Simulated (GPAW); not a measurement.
An input for GPAW 26.7.0 (Sr2HN (R-3m)):

```python
import json
import numpy as np
from gpaw.mpi import world
from gpaw.response.g0w0 import G0W0

gw = G0W0('full.gpw',
    filename='gw',
    kpts=[0],
    bands=(7, 17),
    ecut=52,
    nbands=67,
    integrate_gamma='WS',
    ppa=True)
gw.calculate()
res = {mode: {k: v for k, v in r.items() if k != 'sigma_eskwn'}
       for mode, r in gw.all_results.items()}

if world.rank == 0:
    with open('result.json', 'w') as f:
        json.dump(res, f, default=lambda x: x.tolist())
```

```sh
mpirun -n 4 gpaw python run.py
```

The stored states that it reads are on a 4×4×4 mesh. It takes space group R-3m (No. 166, trigonal). The conventional cell has a = 3.813 Å, b = 3.813 Å, c = 18.907 Å, α = 90.00°, β = 90.00°, γ = 120.00°. Nearest to Sr lie 3 N at 2.59 Å and 3 H at 2.84 Å. H has 6 Sr at 2.84 Å nearest. Nearest to N lie 6 Sr at 2.59 Å. Farther neighbours and most contacts between anions are not listed.

How long will it take on 4 MPI ranks of Arm Neoverse V2, shared host, and how much memory?

It took 97 s; on shared hardware allow 48 s to 3.2 min. Peak host memory was 2.3 GiB.

The screening grows as filled bands × empty bands × pairs of k points, times the square of the screening basis for the matrix.

[Paths, hosts, dates, memory and timing lines, banners, echoed tables and standing remarks are left out of the program output.]

[Logs are printed without paths, hosts, clocks, repeated set-up lines and the standing remarks that a program may print on its own settings, such as how far it seeks lower states.]

[Runs of the session that timed out or met a known fault of the program may be left out.]

[Hosts, paths, dates, database ids (printed as entryN), source tags and the programs' standing remarks are cut or masked in the printed files.]
